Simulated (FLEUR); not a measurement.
# GdBi: exchange couplings by hand from total energies

Can a spin model with one coupling foretell the energy of a further order of GdBi?

Calculated with FLEUR MaX-R8.1; PBE with U = 6 eV on Gd f; all-electron FLAPW, Dirac cores, scalar-relativistic bands.

**1. Starting point**

It takes space group Fm-3m (No. 225, cubic). Conventional cell: a = 6.388 Å, b = 6.388 Å, c = 6.388 Å, α = 90.00°, β = 90.00°, γ = 90.00°. Nearest to Gd lie 6 Bi at 3.19 Å. Nearest to Bi lie 6 Gd at 3.19 Å. Farther neighbours are not listed.

Coordinates:

```cif
data_structure
_symmetry_space_group_name_H-M 'Fm-3m'
_symmetry_Int_Tables_number 225
_cell_length_a 6.3883
_cell_length_b 6.3883
_cell_length_c 6.3883
_cell_angle_alpha 90.000
_cell_angle_beta 90.000
_cell_angle_gamma 90.000
_cell_volume 260.71
loop_
_atom_site_label
_atom_site_type_symbol
_atom_site_symmetry_multiplicity
_atom_site_Wyckoff_symbol
_atom_site_fract_x
_atom_site_fract_y
_atom_site_fract_z
_atom_site_occupancy
Gd1 Gd 4 a 0.00000 0.00000 0.00000 1
Bi1 Bi 4 b 0.50000 0.00000 0.00000 1
```

The cell comes from a database of computed structures and need not be the stable phase.

**2. The parallel order**

All energies count from this run. The U counters the self-interaction that shrinks the moments of a localised shell.

The file n_mmp_mat seeds the f occupations with whole cubic orbitals by Hund's first rule, so that the U acts from the first pass. inpgen writes inp.xml from crystal.txt; cutoffs, mixing, functional, smearing and local orbitals are then set in the file. The k list default-1 (kpts.xml, not shown) is a Γ-centred 6×6×6 mesh; where the ranks do not divide the number of points, some are split in two of half the weight.

inp.xml

```
<?xml version="1.0" encoding="UTF-8" standalone="no"?>
<fleurInput fleurInputVersion="0.39">
   <comment>
      GdBi
   </comment>
   <calculationSetup>
      <cutoffs Kmax="3.6" Gmax="10.8" GmaxXC="10.8" numbands="0"/>
      <scfLoop itmax="130" minDistance="0.0001" maxIterBroyd="15" imix="Anderson" alpha="0.05" precondParam="0.0" spinf="2.0" sdNocoIR="T"/>
      <coreElectrons ctail="T" frcor="F" kcrel="0" coretail_lmax="0"/>
      <xcFunctional name="pbe" relativisticCorrections="F"/>
      <magnetism jspins="2"/>
      <soc l_soc="F" theta="0.0" phi="0.0" spav="F"/>
      <expertModes spex="0" secvar="F"/>
      <geometryOptimization l_f="F" forcealpha="1.0" forcemix="BFGS" epsdisp="0.00001" epsforce="0.00001"/>
      <ldaU l_linMix="F" mixParam="0.05" spinf="1.0"/>
   </calculationSetup>
   <cell>
      <bzIntegration valenceElectrons="33.0" mode="hist" fermiSmearingEnergy="0.00110248">
         <kPointListSelection listName="default-1"/>
         <xi:include xmlns:xi="http://www.w3.org/2001/XInclude" href="kpts.xml"> </xi:include>
      </bzIntegration>
      <xi:include xmlns:xi="http://www.w3.org/2001/XInclude" href="sym.xml"> </xi:include>
      <bulkLattice scale="1.0">
         <bravaisMatrix>
            <row-1>    0.0000000000000000     6.0360663268281591     6.0360663268281591</row-1>
            <row-2>    6.0360663268281591     0.0000000000000000     6.0360663268281591</row-2>
            <row-3>    6.0360663268281591     6.0360663268281591     0.0000000000000000</row-3>
         </bravaisMatrix>
      </bulkLattice>
   </cell>
   <atomSpecies>
      <species name="Gadolinium7.001" element="Gd" atomicNumber="64">
         <mtSphere radius="2.8" gridPoints="925" logIncrement="0.014"/>
         <atomicCutoffs lmax="10" lnonsphr="8"/>
         <electronConfig flipSpins="F">
            <coreConfig>(1s1/2) (2s1/2) (2p1/2) (2p3/2) (3s1/2) (3p1/2) (3p3/2) (4s1/2) (3d3/2) (3d5/2) (4p1/2) (4p3/2) (4d3/2) (4d5/2)</coreConfig>
            <valenceConfig>(5s1/2) (5p1/2) (5p3/2) (6s1/2) (4f5/2) (4f7/2) (5d3/2) (5d5/2)</valenceConfig>
            <stateOccupation state="(4f5/2)" spinUp="2.5005" spinDown="0.4995"/>
            <stateOccupation state="(4f7/2)" spinUp="4.0" spinDown="0.0"/>
            <stateOccupation state="(5d3/2)" spinUp="0.4" spinDown="0.0"/>
            <stateOccupation state="(5d5/2)" spinUp="0.6" spinDown="0.0"/>
         </electronConfig>
         <energyParameters s="6" p="6" d="5" f="4"/>
         <ldaU l="3" U="6.0" J="0.0" l_amf="F"/>
         <lo type="SCLO" l="0" n="5" eDeriv="0"/>
         <lo type="SCLO" l="1" n="5" eDeriv="0"/>
      </species>
      <species name="Bismuth (Bi)" element="Bi" atomicNumber="83">
         <mtSphere radius="2.8" gridPoints="925" logIncrement="0.015"/>
         <atomicCutoffs lmax="10" lnonsphr="8"/>
         <electronConfig flipSpins="F">
            <coreConfig>(1s1/2) (2s1/2) (2p1/2) (2p3/2) (3s1/2) (3p1/2) (3p3/2) (4s1/2) (3d3/2) (3d5/2) (4p1/2) (4p3/2) (5s1/2) (4d3/2) (4d5/2) (5p1/2) (5p3/2) (4f5/2) (4f7/2)</coreConfig>
            <valenceConfig>(6s1/2) (5d3/2) (5d5/2) (6p1/2) (6p3/2)</valenceConfig>
            <stateOccupation state="(6p1/2)" spinUp="0.500000" spinDown="0.500000"/>
            <stateOccupation state="(6p3/2)" spinUp="1.000000" spinDown="1.000000"/>
         </electronConfig>
         <energyParameters s="6" p="6" d="6" f="5"/>
         <lo type="SCLO" l="2" n="5" eDeriv="0"/>
      </species>
   </atomSpecies>
   <atomGroups>
      <atomGroup species="Gadolinium7.001">
         <relPos label="                   1">.0000000000 .0000000000 .0000000000</relPos>
         <force calculate="T" relaxXYZ="TTT"/>
      </atomGroup>
      <atomGroup species="Bismuth (Bi)">
         <relPos label="                   2">1.000/2.000 1.000/2.000 1.000/2.000</relPos>
         <force calculate="T" relaxXYZ="TTT"/>
      </atomGroup>
   </atomGroups>
   <output dos="F" band="F" slice="F">
      <bandDOS minEnergy="-.5*Htr" maxEnergy="0.5*Htr" sigma="0.015" storeEVData="T"/>
      <plotting iplot="0" polar="F">
         <plot TwoD="T" vec1="  1.0  0.0  0.0" vec2="  0.0  1.0  0.0" vec3="  0.0  0.0  1.0" zero="  0.0  0.0  0.0" file="plot"/>
      </plotting>
      <moessbauerParams electricFieldGradient="F" isomerShift="F" coreHyperfine="F" valenceHyperfine="F"/>
   </output>
</fleurInput>
```

crystal.txt

```
GdBi
&input film=F cartesian=F /
0.00000000000  3.19414874370  3.19414874370
3.19414874370  0.00000000000  3.19414874370
3.19414874370  3.19414874370  0.00000000000
1.8897261246
1.0 1.0 1.0

2
64 0.00000000000  0.00000000000  0.00000000000 : 7.001
83 0.50000000000  0.50000000000  0.50000000000

&kpt div1=6 div2=6 div3=6 gamma=T /
```

Run with:

```sh
$ OMP_NUM_THREADS=1 inpgen -f crystal.txt > inpgen.log  # inp.xml is then edited as shown
$ OMP_NUM_THREADS=1 mpirun -n 4 fleur_MPI > fleur.log
```

Output:

```text
Welcome to FLEUR        (www.flapw.de)
      MaX-Release 8.1          (www.max-centre.eu)

 ========== k-point set info ==========
 Selected k-point list: default-1
 k-point list type: mesh
 6 x 6 x 6
 Number of k points: 16

 [... set-up left out ...]
 Iteration:     1   Distance:      19.55746706 me/bohr^3
 Iteration:     2   Distance:      18.70224371 me/bohr^3
 Iteration:     3   Distance:       4.27709022 me/bohr^3
 Iteration:     4   Distance:       2.01604063 me/bohr^3
 Iteration:     5   Distance:       0.89403818 me/bohr^3
[...]
[... left out ...]
            <freeEnergy value="-32862.1797859573"/>
            <extrapolationTo0K value="-32862.1797568224"/>
         </totalEnergy>
         [... left out ...]
         <ldaUDensityMatrixConvergence>
            <distance spin="1" distance="0.000000"/>
            <distance spin="2" distance="0.000000"/>
         </ldaUDensityMatrixConvergence>
         <densityConvergence units="me/bohr^3">
            <chargeDensity spin="1" distance="0.0000324473"/>
            <chargeDensity spin="2" distance="0.0000253517"/>
            <overallChargeDensity distance="0.0000387479"/>
            <spinDensity distance="0.0000434704"/>
         </densityConvergence>
      </iteration>
```

Run time: 17 s. Hardware: 4 MPI ranks of Intel Xeon Platinum 8375C at 2.90GHz (Ice Lake), shared host; peak memory 0.28 GiB.

Spin moment in the muffin-tin sphere by atom:

```csv
atom,spin moment in the muffin-tin sphere (μB)
Gd1,7.08
Bi2,-0.07
```

This step gave:

| Property | Result |
| --- | --- |
| free energy | -894225.4670 eV |
| program's band gap on this mesh (in a metal only a level spacing) | 0 eV |
| magnetization | 7.053 μB |
| final state | ferromagnetic, with opposed induced moments |

After 18 cycles the largest moment stands at 7.08 μB.

**3. The orders used for the fit**

The other orders were run with the same settings, on meshes that hold the same points. Free energies are divided by the number of Gd atoms; q is in fractions of the reciprocal vectors of the first run's cell.

```csv
order,atoms,mesh,free energy (eV),eV per Gd,largest moment (μB)
F +,2,6×6×6,-894225.4670,-894225.4670,7.08
"AF q=(0,1/2,1/2) +-",4,6×3×6,-1788450.9419,-894225.4709,7.11
```

**4. Counting neighbours**

With E = −Σ J e_i·e_j over ordered pairs of unit vectors, turning a neighbour from parallel to opposed costs 2J a Gd atom. So an order lies 2 Σ n J over the parallel one, n being the opposed neighbours in each shell.

```csv
shell,distance (Å),neighbours,"opposed in AF q=(0,1/2,1/2) +-","opposed in AF q=(0,0,1/2) +-"
J1,4.52,12,8,6
J2,6.39,6,0,6
```

Only J1 is kept.

**5. Solving**

```
2 × 8 × J1 = -3.9 meV    (AF q=(0,1/2,1/2) +-)
J1 = -0.24 meV
```

**6. The test**

The couplings now give the orders that were left out:

```
2 × 6 × (-0.24) = -2.9 meV    (AF q=(0,0,1/2) +-)
```

The runs themselves:

```csv
order,atoms,mesh,free energy (eV),eV per Gd,largest moment (μB),over the parallel order (meV),foretold (meV)
"AF q=(0,0,1/2) +-",4,6×6×3,-1788450.9578,-894225.4789,7.14,-11.9,-2.9
```

**7. One more shell**

One try is to add the next shell, though changing moments can also cause the miss. Both differences then fix both couplings, and no order is left for a test.

```
2 × 8 × J1 = -3.9 meV    (AF q=(0,1/2,1/2) +-)
2 × 6 × J1 + 2 × 6 × J2 = -11.9 meV    (AF q=(0,0,1/2) +-)
J1 = -0.24 meV
J2 = -0.75 meV
```

**8. Results**

```yaml
effective_coupling_of_the_reversed_pairs_counted_on_j1_gd_gd_at_4p52_a: -0.24 meV
largest_miss_on_the_orders_left_out: 9.0 meV
j1_with_two_shells: -0.24 meV
j2_with_two_shells: -0.75 meV
```

The model misses the order left out by 9.0 meV, 76 % of the largest distance from the parallel order, so it fails: these couplings alone don't describe the crystal. With the next shell added the couplings are J1 = -0.24 and J2 = -0.75 meV, untested. The largest moments of the orders differ by 0.77 % of the greatest. One difference fixes one number: it sums all reversed shells and need not be the coupling of the nearest one, even in sign. The f shell is half filled, so the spin-only picture is fair.

[Logs and program files are shortened in this print: banners, set-up blocks, solver, clock and traceback lines can be left out without a mark of their own.]

[Logs are printed without paths, hosts, clocks, repeated set-up lines and the standing remarks that a program may print on its own settings, such as how far it seeks lower states.]

[Hosts, paths, dates, database ids (printed as entryN), source tags and the programs' standing remarks are cut or masked in the printed files.]

[Where a cell is said to come from a database of computed structures, the database is the Materials Project.]
